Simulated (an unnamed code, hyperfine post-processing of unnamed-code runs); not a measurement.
# A contact shift by hand: 23Na in Na6MnCl8

A spin-polarised calculation (DFT, r2SCAN, plane-wave PAW, default files (PAW set soft_2), collinear spin, scalar-relativistic; the unnamed code) with all Mn moments parallel (S = 2.5 each) puts a spin density ρ↑ − ρ↓ of 0.01105 e/Å³, counted along the moments, at one Na nucleus (2 Mn through links of 95° (4)). Take g = 2, spin-only moments and Θ = 0 K (a pure Curie law); γ/2π of 23Na is 11.2688 MHz/T.

**Task.** Find the contact field, the hyperfine constant and the contact shift at 330 K and 360 K, supposing that the crystal is a paramagnet with these local moments at both.

1. A spin density ρ_s carries a moment density μB ρ_s, and the contact field is B_c = (2μ₀/3) μB ρ_s. For 1 e/Å³ that is 7.769 T, so B_c = 0.08585 T.

2. With H = A S·I summed over the ions, A = γB_c/(2πS) = 11.2688 × 0.08585 / 2.5 = 0.387 MHz.

3. In a field B0 the paramagnet reaches only a fraction of saturation, M/M_sat = g μB (S + 1) B0 / [3 k_B (T − Θ)]. At 330 K this is 4.7495e-03 per tesla, or 2.23 % at 4.7 T.

4. The shift is that fraction of B_c over B0, so B0 drops out: δ = 0.08585 × 4.7495e-03 × 10⁶ = 408 ppm at 330 K.

5. At 360 K it scales by (330 − Θ)/(360 − Θ) = 0.917, to 374 ppm.

6. The sign says that the spin at the nucleus is parallel to the Mn moments, as where half-filled orbitals delocalise onto the site. Orbital and pseudocontact parts are not included.

Cost of the run (unnamed code, SCF and fields at the nuclei, r2SCAN, spin-polarised, Na6MnCl8, 15 atoms, k-mesh 3×3×3, cutoff 500 eV): 17 s of wall time on 4 threads of Arm Neoverse V2, shared host.

[Hosts, paths, dates, database ids (printed as entryN), source tags and the programs' standing remarks are cut or masked in the printed files.]
